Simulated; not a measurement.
# Screening in HgS (Cinnabar)

Aim: the electronic dielectric constant of HgS (Cinnabar) by perturbation theory, a sum over states and the RPA step of G0W0.

Main program and level: unnamed code; linear response on PBE, plane waves, PAW.

### Step 1. Starting point

The structure is trigonal, space group P3_221 (No. 154). Conventional cell: a = 4.145 Å, b = 4.145 Å, c = 9.496 Å, α = 90.00°, β = 90.00°, γ = 120.00°. Hg has 2 S at 2.37 Å nearest. Nearest to S lie 2 Hg at 2.37 Å. Farther neighbours and most contacts between anions are not listed.

Structure file:

```cif
data_structure
_symmetry_space_group_name_H-M 'P 1'
_symmetry_Int_Tables_number 1
_cell_length_a 4.1450
_cell_length_b 4.1450
_cell_length_c 9.4960
_cell_angle_alpha 90.000
_cell_angle_beta 90.000
_cell_angle_gamma 120.000
_cell_volume 141.29
loop_
_atom_site_label
_atom_site_type_symbol
_atom_site_fract_x
_atom_site_fract_y
_atom_site_fract_z
_atom_site_occupancy
Hg1 Hg 0.71980 0.00000 0.66667 1
Hg2 Hg 0.00000 0.71980 0.33333 1
Hg3 Hg 0.28020 0.28020 0.00000 1
S4 S 0.48890 0.00000 0.16667 1
S5 S 0.00000 0.48890 0.83333 1
S6 S 0.51110 0.51110 0.50000 1
```

The cell and positions come from the Crystallography Open Database and are kept as given unless a step says otherwise. Spin-orbit coupling is left out unless a step names it. The default PAW set here is soft_2. Its files were made with PBE.

### Step 2. Response to a homogeneous field

The response to a uniform field gives ε∞, a yardstick for the screening that GW builds on its mesh.

This step: dielectric response by perturbation theory, PBE, plane waves, PAW.

The input, input.yaml:

```yaml
crystal:
  lattice:
    - [4.145, 0.0, 0.0]
    - [-2.0725, 3.5896752987, 0.0]
    - [0.0, 0.0, 9.496]
  atoms:
    - { symbol: Hg, position: [0.7198, 0.0, 0.6666666667] }
    - { symbol: Hg, position: [0.0, 0.7198, 0.3333333333] }
    - { symbol: Hg, position: [0.2802, 0.2802, 0.0] }
    - { symbol: S, position: [0.4889, 0.0, 0.1666666667] }
    - { symbol: S, position: [0.0, 0.4889, 0.8333333333] }
    - { symbol: S, position: [0.5111, 0.5111, 0.5] }
kpoints:
  mp_grid: { grid: [6, 6, 2] }
hamiltonian:
  xc: pbe
scf:
  occupations: { method: fixed }
dielectric: {}
```

Run with:

```
dft run input.yaml --threads 3 --pin off --max-ram 92160MiB --backend cuda --events-out ev --progress --plain --runs-dir out --devices 1 --max-vram 13GiB  # rebuilt from the run's record
```

Numbers of over 12 decimals in the logs are rounded to 6 here.

What it wrote:

```text
GPUs: using 1 of 1 available (devices: 1).
Engine: dft, x86_64-unknown-linux-gnu
Pseudopotentials: kind: paw
Pseudopotential: Hg, paw, valence charge 20, recommended cutoff 420 eV (normal), Hg.paw
Pseudopotential: S, paw, valence charge 6, recommended cutoff 420 eV (normal), S.paw
Functional definition: PBE
  parameter kappa = 0.804
  parameter beta = 0.066725
  exchange = pbe_x(kappa = kappa, mu = beta*pi^2/3)
  correlation = pbe_c(beta = beta)
device memory: the entry about to start is reckoned to put 3.2 GiB on a device that reports 39.7 GiB free (of which the cap on the GPU budget leaves the run 13.0 GiB)
GPU FFT provider: cuFFT
GPU libraries: cuBLAS 13.8.2, cuFFT 12.4.0, cuSOLVER 12.3.4
Crystal: 6 atoms, lattice volume = 141.293 Å³
Basis set: ecut = 420 eV, 2683 PW (Γ), exchange–correlation on 60×60×144 points (8 copies of the dense FFT grid, shifted against one another)
Bands: 47, of which v1, the nominal top of the filled ones, is band 39 counted from 1 (38 counted from 0)
Symmetry: 6 space group operations
k-points: 40 of 72 (irreducible under 1 space group operation, time reversal used)
Non-local potential: Hg, projectors of the file, l = 0: 3, l = 1: 2, l = 2: 2, l = 3: 1
Non-local potential: S, projectors of the file, l = 0: 2, l = 1: 2, l = 2: 2
PAW form: soft (Blöchl's): semilocal exchange-correlation on the pseudo side does not see the compensation charge
PAW one-centre angular grid: Hg, 590 points (default); XC on 64 Gauss nodes
PAW one-centre angular grid: S, 110 points (default); XC on 64 Gauss nodes
Initial density: superposition of atomic densities (neutral atoms: chi_scale 0, normalization atom), corrected by the library's trained network
Initial wavefunctions: pseudopotential atomic-orbital guess
GPU buffer pool allocated for 64800 grid points (all kernels)
GPU transforms: local potential and band sums: pruned to the plane-wave sphere, on 27×27×64
Functional: x = pbe(κ = 0.804, μ = 0.219515), c = pbe(β = 0.066725)
SCF iter   1: F=—  HF=-44147.266346 eV  |F-HF|=—  |Δ(HF+E_count)|=         —  Δρ=1.51e-3  dr2=2.31e-3  ethr=1.77e-3  ⟨swp⟩=5.3  Hψ=6518  notcnv=0  defer=232
preconditioner: auto → Resta (q_TF=auto, 2.471 Å⁻¹)  ε∞=5.9  [insulator: Δε(μ)=1.446 eV  Ē_g=10.319 eV  n_scr=36 (ndim 8)  ℏωp=23.0 eV  f_vac=0.026  ε∞_Penn≈5.9]
SCF iter   2: F=—  HF=-44147.267198 eV  |F-HF|=—  |Δ(HF+E_count)|=   8.52e-4  Δρ=7.42e-4  dr2=4.29e-4  ethr=2.96e-6  ⟨swp⟩=2.1  Hψ=3430  notcnv=0  defer=235
SCF iter   3: F=—  HF=-44147.268020 eV  |F-HF|=—  |Δ(HF+E_count)|=   8.23e-4  Δρ=1.93e-4  dr2=4.10e-5  ethr=5.50e-7  ⟨swp⟩=2.0  Hψ=2896  notcnv=0  defer=237
SCF iter   4: F=—  HF=-44147.267500 eV  |F-HF|=—  |Δ(HF+E_count)|=   5.20e-4  Δρ=4.05e-5  dr2=2.50e-6  ethr=5.25e-8  ⟨swp⟩=2.0  Hψ=2880  notcnv=0  defer=180
SCF iter   5: F=—  HF=-44147.268733 eV  |F-HF|=—  |Δ(HF+E_count)|=   1.23e-3  Δρ=1.40e-5  dr2=3.22e-7  ethr=3.20e-9  ⟨swp⟩=2.8  Hψ=3119  notcnv=0  defer=89
SCF iter   6: F=—  HF=-44147.268733 eV  |F-HF|=—  |Δ(HF+E_count)|=   1.84e-7  Δρ=3.24e-6  dr2=1.74e-8  ethr=4.13e-10  ⟨swp⟩=2.0  Hψ=2847  notcnv=0  defer=89
SCF iter   7: F=—  HF=-44147.268733 eV  |F-HF|=—  |Δ(HF+E_count)|=   1.53e-8  Δρ=8.78e-7  dr2=1.12e-9  ethr=2.23e-11  ⟨swp⟩=2.0  Hψ=2878  notcnv=0  defer=89
SCF iter   8: F=-44147.268733 eV  HF=-44147.268733 eV  |F-HF|=1.46e-11  |Δ(HF+E_count)|=   1.51e-9  Δρ=1.70e-7  dr2=4.43e-11  ethr=1.00e-12  ⟨swp⟩=9.6  Hψ=7396  notcnv=0
SCF 1 converged in 8 iterations: F = -44147.268733 eV  dr2 = 4.43e-11
  greatest PAW one-centre occupation: 1.000 electrons in one spin orbital (limit 2), on the Hg atom at site 2 (counted from 0), in its partial waves of l = 0
the response reads at least the filled bands of the reference SCF and the lowest empty band at each k-point, and that SCF's band table does not vouch for those bands. The notice of the band table in this run's record says why
device memory: the entry about to start is reckoned to put 0.1 GiB (of the 0.2 GiB reckoned in all, the device holds 0.1 GiB already) on a device that reports 39.6 GiB free (of which the cap on the GPU budget leaves the run 12.9 GiB)
device memory: the entry about to start is reckoned to put 1.9 GiB (of the 1.9 GiB reckoned in all, the device holds 0.1 GiB already) on a device that reports 39.6 GiB free (of which the cap on the GPU budget leaves the run 12.9 GiB)
DFPT response loops at Γ: preconditioner auto → Resta (q_TF=auto, 2.471 Å⁻¹)  ε∞=6.4 (no band partly filled); β = 1.00, the filter's whole step (`scf.mixing.beta` (0.50) is not read by the response loops at its default; to damp them type it under 1.00, their step now; it binds the ground state too); Broyden in place of MSR1
── the response to a field inside a basis, on 8×8×4 k-points: an SCF that follows is theirs, and a resumed run solves both again ──
device memory: the entry about to start is reckoned to put 0.6 GiB on a device that reports 39.7 GiB free (of which the cap on the GPU budget leaves the run 12.9 GiB)
GPU FFT provider: cuFFT
GPU libraries: cuBLAS 13.8.2, cuFFT 12.4.0, cuSOLVER 12.3.4
Bands: 40, of which v1, the nominal top of the filled ones, is band 39 counted from 1 (38 counted from 0)
k-points: 72 of 256 (irreducible under 2 space group operations, time reversal used)
Initial density: handed on by an earlier stage of this run
Initial wavefunctions: pseudopotential atomic-orbital guess (no wavefunctions were taken with the density)
GPU buffer pool allocated for 64800 grid points (all kernels)
GPU transforms: band sums: pruned to the plane-wave sphere, on 27×27×64
Eigensolver: Dense (72 Hₖ)
SCF iter   1: F=—  HF=-44147.152502 eV  |F-HF|=—  |Δ(HF+E_count)|=         —  Δρ=3.37e-4  dr2=4.15e-5  ethr=1.00e-1
preconditioner: auto → Resta (q_TF=auto, 2.471 Å⁻¹)  ε∞=9.2  [insulator: Δε(μ)=1.532 eV  Ē_g=8.012 eV  n_scr=36 (ndim 8)  ℏωp=23.0 eV  f_vac=0.025  ε∞_Penn≈9.2]
SCF iter   2: F=—  HF=-44147.152540 eV  |F-HF|=—  |Δ(HF+E_count)|=   3.82e-5  Δρ=1.88e-4  dr2=1.49e-5  ethr=5.32e-8
SCF iter   3: F=—  HF=-44147.152557 eV  |F-HF|=—  |Δ(HF+E_count)|=   1.67e-5  Δρ=1.55e-5  dr2=3.62e-7  ethr=1.91e-8
SCF iter   4: F=-44147.152557 eV  HF=-44147.152557 eV  |F-HF|=3.74e-8  |Δ(HF+E_count)|=   1.71e-7  Δρ=5.03e-6  dr2=4.94e-8  ethr=4.65e-10
SCF 1 converged in 4 iterations: F = -44147.152557 eV  dr2 = 4.94e-8
device memory: the entry about to start is reckoned to put 0.1 GiB (of the 0.4 GiB reckoned in all, the device holds 0.3 GiB already) on a device that reports 39.0 GiB free (of which the cap on the GPU budget leaves the run 12.7 GiB)
device memory: the entry about to start is reckoned to put 3.0 GiB on a device that reports 40.0 GiB free (of which the cap on the GPU budget leaves the run 12.8 GiB)
DFPT response loops at Γ: preconditioner auto → Resta (q_TF=auto, 2.471 Å⁻¹)  ε∞=6.3 (no band partly filled); β = 1.00, the filter's whole step (`scf.mixing.beta` (0.50) is not read by the response loops at its default; to damp them type it under 1.00, their step now; it binds the ground state too); Broyden in place of MSR1
SCF converged after 8 iterations
Free energy (F): -44147.268733 eV
Harris-Foulkes:  -44147.268733 eV  (|F-HF|=1.46e-11)
Internal energy: -44147.268733 eV  (E = F + TS)
E sigma→0 (E₀):  -44147.268733 eV
Fermi energy:    8.896235 eV
--- Per-component energies (eV) ---
  E_band       = -1423.327387
  E_kinetic    = 2130.991418
  E_local      = -9767.175187  (includes V_loc(G=0)·N_el)
  E_nonlocal   = 303.545380
  E_hartree    = 4147.626067
  E_xc         = -952.221257
  E_vxc        = -1048.668237  (∫ρ·V_xc dr)
  E_paw        = -31633.418014  (= ΣΔE_a)
  E_vpaw       = -1337.275651  (= ΣTr[D̂ρ^β])
  E_aug_tail   = 0.002792  (compensation charges beyond the density's cutoff)
  E_ewald      = -8376.619933
  E_smearing   = -0.000000  (= −TS)
  E_closure    = -0.000000  (closes the sum)
  Σ components = -44147.268733   (vs F -44147.268733, Δ=0.00e0)
--- Band table (eV; the first three rows and the last of 40) ---
  k-point 0: bands = [... 35 lower, 7.5245, 8.5769, 8.8962, 8.8962, 10.3439, 12.2862, 12.2862, 13.8297, ... 4 higher]
  k-point 1: bands = [... 35 lower, 7.6170, 8.8240, 8.8924, 8.8924, 11.2644, 11.2644, 11.9394, 13.7470, ... 4 higher]
  k-point 2: bands = [... 35 lower, 7.8145, 8.1465, 8.5328, 8.7850, 10.8532, 12.4508, 12.7858, 13.1971, ... 4 higher]
  k-point 39: bands = [... 35 lower, 7.1197, 7.1768, 8.1933, 8.2366, 10.9721, 11.6311, 12.0863, 12.9928, ... 4 higher]
--- Dielectric response (ions clamped): 3 representative field directions + reference, inside a basis on a mesh of 256 k-points (Σ response iterations 15) ---
  ε∞ (high-frequency dielectric tensor):
        7.743268    -0.000000     0.000000
       -0.000000     7.743268     0.000000
        0.000000     0.000000     9.692488
  Born effective charges Z* (e; rows j = field, columns β = displacement):
    site 0:
         1.45381   -0.00000    0.00000
        -0.00000    2.32252   -0.09970
         0.00000    0.47509    2.27054
    site 1:
         2.10535    0.37616    0.08635
         0.37616    1.67099    0.04985
        -0.41144   -0.23754    2.27054
    site 2:
         2.10535   -0.37616   -0.08635
        -0.37616    1.67099    0.04985
         0.41144   -0.23754    2.27054
    site 3:
        -1.57564   -0.00000   -0.00000
        -0.00000   -2.20069   -0.17373
        -0.00000   -0.15495   -2.27054
    site 4:
        -2.04443   -0.27065    0.15045
        -0.27065   -1.73191    0.08686
         0.13419    0.07748   -2.27054
    site 5:
        -2.04443    0.27065   -0.15045
         0.27065   -1.73191    0.08686
        -0.13419    0.07748   -2.27054
  Z* charge neutrality: 1.040e-2 e pre-enforcement
  solved inside a basis spanned on kpoints, on 8×8×4 k-points, its susceptibility summed on 12×12×6: ε∞ is read to err by 2.9e-2, Z* by 2.5e-2 e (field_mesh: kpoints solves on kpoints); Z* is corrected for what the basis lacks
```

The job ended after 40 s (1 × NVIDIA H100 80GB HBM3 (shared by 6 runs) with 3 threads of AMD EPYC 7R13 (Zen 3), shared host; peak memory 2.7 GiB; 88 s of CPU time).

The column dr2 measures how far the density is from self-consistency, as an energy; F and HF (Harris–Foulkes) agree once it is small.

This step gave:

```yaml
stated_error_of_eps_infinity: 0.029
```

One over ε∞ averages 0.12, well under the quarter of exact exchange in PBE0, which by this rule of thumb may open the gap too far.

High-frequency dielectric tensor:

```
7.74 0.00 0.00
0.00 7.74 0.00
0.00 0.00 9.69
```

Born effective charge (e), principal values of the symmetric part by kind of site:

| atom | atoms with these values | low | middle | high | mean |
| --- | --- | --- | --- | --- | --- |
| Hg1 | 3 | 1.45 | 2.11 | 2.49 | 2.02 |
| S4 | 3 | -2.40 | -2.07 | -1.58 | -2.02 |

In full for S4:

```
-1.58  0.00  0.00
 0.00 -2.20 -0.17
 0.00 -0.15 -2.27
```

### Step 3. Independent-particle spectrum

The independent-particle spectrum shows where the oscillator strength lies, before excitons and local fields.

This step: independent-particle optics on PBE, plane waves, PAW.

input.yaml: that of step 2 with these lines changed.

```diff
@@ -13,3 +13,3 @@
 kpoints:
-  mp_grid: { grid: [6, 6, 2] }
+  mp_grid: { grid: [6, 6, 4] }
 hamiltonian:
@@ -18,2 +18,4 @@
   occupations: { method: fixed }
-dielectric: {}
+  n_extra_bands: 96
+output:
+  optics: { e_range: [0, 25], de: 0.1, sigma: 0.2 }
```

What it wrote:

```text
[...]
GPUs: using 1 of 1 available (devices: 1).
[...]
GPU FFT provider: cuFFT
GPU libraries: cuBLAS 13.8.2, cuFFT 12.4.0, cuSOLVER 12.3.4
Crystal: 6 atoms, lattice volume = 141.293 Å³
Basis set: ecut = 420 eV, 2683 PW (Γ)
Bands: 135, of which v1, the nominal top of the filled ones, is band 39 counted from 1 (38 counted from 0)
Symmetry: 6 space group operations
[...]
k-points: 24 of 144 (time reversal used)
[...]
GPU buffer pool allocated for 57600 grid points (all kernels)
[...]
SCF iter   1: F=—  HF=-44147.268189 eV  |F-HF|=—  |Δ(HF+E_count)|=         —  Δρ=1.50e-3  dr2=2.11e-3  ethr=1.77e-3  ⟨swp⟩=4.0  Hψ=10814  notcnv=0  defer=2168
[...]
SCF iter   9: F=-44147.272421 eV  HF=-44147.272421 eV  |F-HF|=7.28e-12  |Δ(HF+E_count)|=  1.46e-11  Δρ=2.14e-8  dr2=4.93e-13  ethr=1.00e-12  ⟨swp⟩=12.3  Hψ=22560  notcnv=0
SCF 1 converged in 9 iterations: F = -44147.272421 eV  dr2 = 4.93e-13
[...]
Optics k sum: 0 of 24 k-points
Optics k sum: 2 of 24 k-points
[...]
Optics k sum: 24 of 24 k-points
[...]
SCF converged after 9 iterations
Free energy (F): -44147.272421 eV
[...]
Internal energy: -44147.272421 eV  (E = F + TS)
E sigma→0 (E₀):  -44147.272421 eV
Fermi energy:    8.929529 eV
[...]
--- Band table (eV; the first three rows and the last of 24) ---
  k-point 0: bands = [... 35 lower, 7.5240, 8.5758, 8.8955, 8.8955, 10.3435, 12.2858, 12.2858, 13.8294, ... 92 higher]
  k-point 1: bands = [... 35 lower, 7.6520, 8.7262, 8.8456, 8.9295, 10.6051, 11.9650, 12.0886, 13.7230, ... 92 higher]
  k-point 2: bands = [... 35 lower, 7.6164, 8.8232, 8.8916, 8.8916, 11.2639, 11.2639, 11.9392, 13.7466, ... 92 higher]
  k-point 23: bands = [... 35 lower, 6.8919, 6.9634, 6.9634, 8.3438, 11.6695, 12.3242, 12.3242, 13.8637, ... 92 higher]
```

Run time: 45 s. Hardware: 1 × NVIDIA H100 80GB HBM3 (shared by 6 runs) with 3 threads; peak memory 1.9 GiB; 80 s of CPU time.

Numbers from this step:

- ε∞ without local fields (xx, yy, zz): 8.681, 8.681, 10.27
- electrons in the f-sum (xx, yy, zz): 56.52, 56.52, 56.56
- bands in the explicit sum (the static value is completed to all bands): 135

The sum gives ε∞ = 8.68 and 10.27 without local fields.

Independent particles, no local fields, Gaussian width 0.2 eV. ε₂ against photon energy; read off at these points:

| photon energy (eV) | xx=yy | zz |
| --- | --- | --- |
| 1.0 | 4.3e-5 | 2.2e-5 |
| 2.0 | 0.454 | 0.917 |
| 3.0 | 8.51 | 16.5 |
| 3.5 | 11.8 | 17.7 |
| 4.0 | 15.7 | 15.5 |
| 5.0 | 6.82 | 10.0 |
| 6.0 | 8.56 | 5.39 |
| 7.0 | 4.22 | 3.64 |
| 8.0 | 3.16 | 3.36 |
| 9.0 | 2.90 | 3.22 |
| 10.0 | 2.78 | 2.43 |
| 11.0 | 2.08 | 1.92 |
| 12.0 | 1.90 | 1.67 |
| 13.0 | 1.67 | 1.35 |
| 14.0 | 1.05 | 0.764 |
| 15.0 | 1.15 | 0.861 |
| 16.0 | 0.953 | 1.06 |
| 17.0 | 0.895 | 0.938 |
| 18.0 | 0.771 | 0.791 |
| 19.0 | 0.802 | 0.791 |
| 20.0 | 0.733 | 0.650 |
| 21.0 | 0.691 | 0.548 |
| 22.0 | 0.616 | 0.578 |
| 23.0 | 0.509 | 0.495 |
| 24.0 | 0.539 | 0.456 |
| 25.0 | 0.532 | 0.509 |

Independent particles, no local fields, Gaussian width 0.2 eV. Loss function against photon energy; read off at these points:

| photon energy (eV) | xx=yy | zz |
| --- | --- | --- |
| 1.0 | 0 | 0 |
| 2.0 | 0.00366 | 0.00467 |
| 3.0 | 0.0285 | 0.0297 |
| 4.0 | 0.0551 | 0.0624 |
| 5.0 | 0.145 | 0.0922 |
| 6.0 | 0.115 | 0.117 |
| 7.0 | 0.227 | 0.274 |
| 8.0 | 0.303 | 0.265 |
| 9.0 | 0.341 | 0.311 |
| 10.0 | 0.340 | 0.349 |
| 11.0 | 0.477 | 0.504 |
| 12.0 | 0.515 | 0.548 |
| 13.0 | 0.594 | 0.675 |
| 14.0 | 0.951 | 1.30 |
| 14.2 | 0.916 | 1.33 |
| 15.0 | 0.857 | 1.06 |
| 16.0 | 0.967 | 0.849 |
| 17.0 | 1.03 | 1.02 |
| 17.5 | 1.15 | 1.12 |
| 18.0 | 0.932 | 0.982 |
| 19.0 | 0.957 | 1.07 |
| 20.0 | 0.977 | 1.16 |
| 20.3 | 1.02 | 1.16 |
| 20.5 | 0.998 | 1.18 |
| 21.0 | 0.921 | 1.04 |
| 22.0 | 1.00 | 0.940 |
| 23.0 | 0.817 | 0.902 |
| 24.0 | 0.755 | 0.718 |
| 25.0 | 0.667 | 0.701 |

(Continued in part 2 of 2.)

[Paths, hosts, dates, memory and timing lines, banners, echoed tables and standing remarks are left out of the program output.]

[Logs are printed without paths, hosts, clocks, repeated set-up lines and the standing remarks that a program may print on its own settings, such as how far it seeks lower states.]

[Runs of the session that timed out or met a known fault of the program may be left out.]

[Cells called generated may have been cut or substituted from an entry of the Crystallography Open Database or the Materials Project.]

[Hosts, paths, dates, database ids (printed as entryN), source tags and the programs' standing remarks are cut or masked in the printed files.]
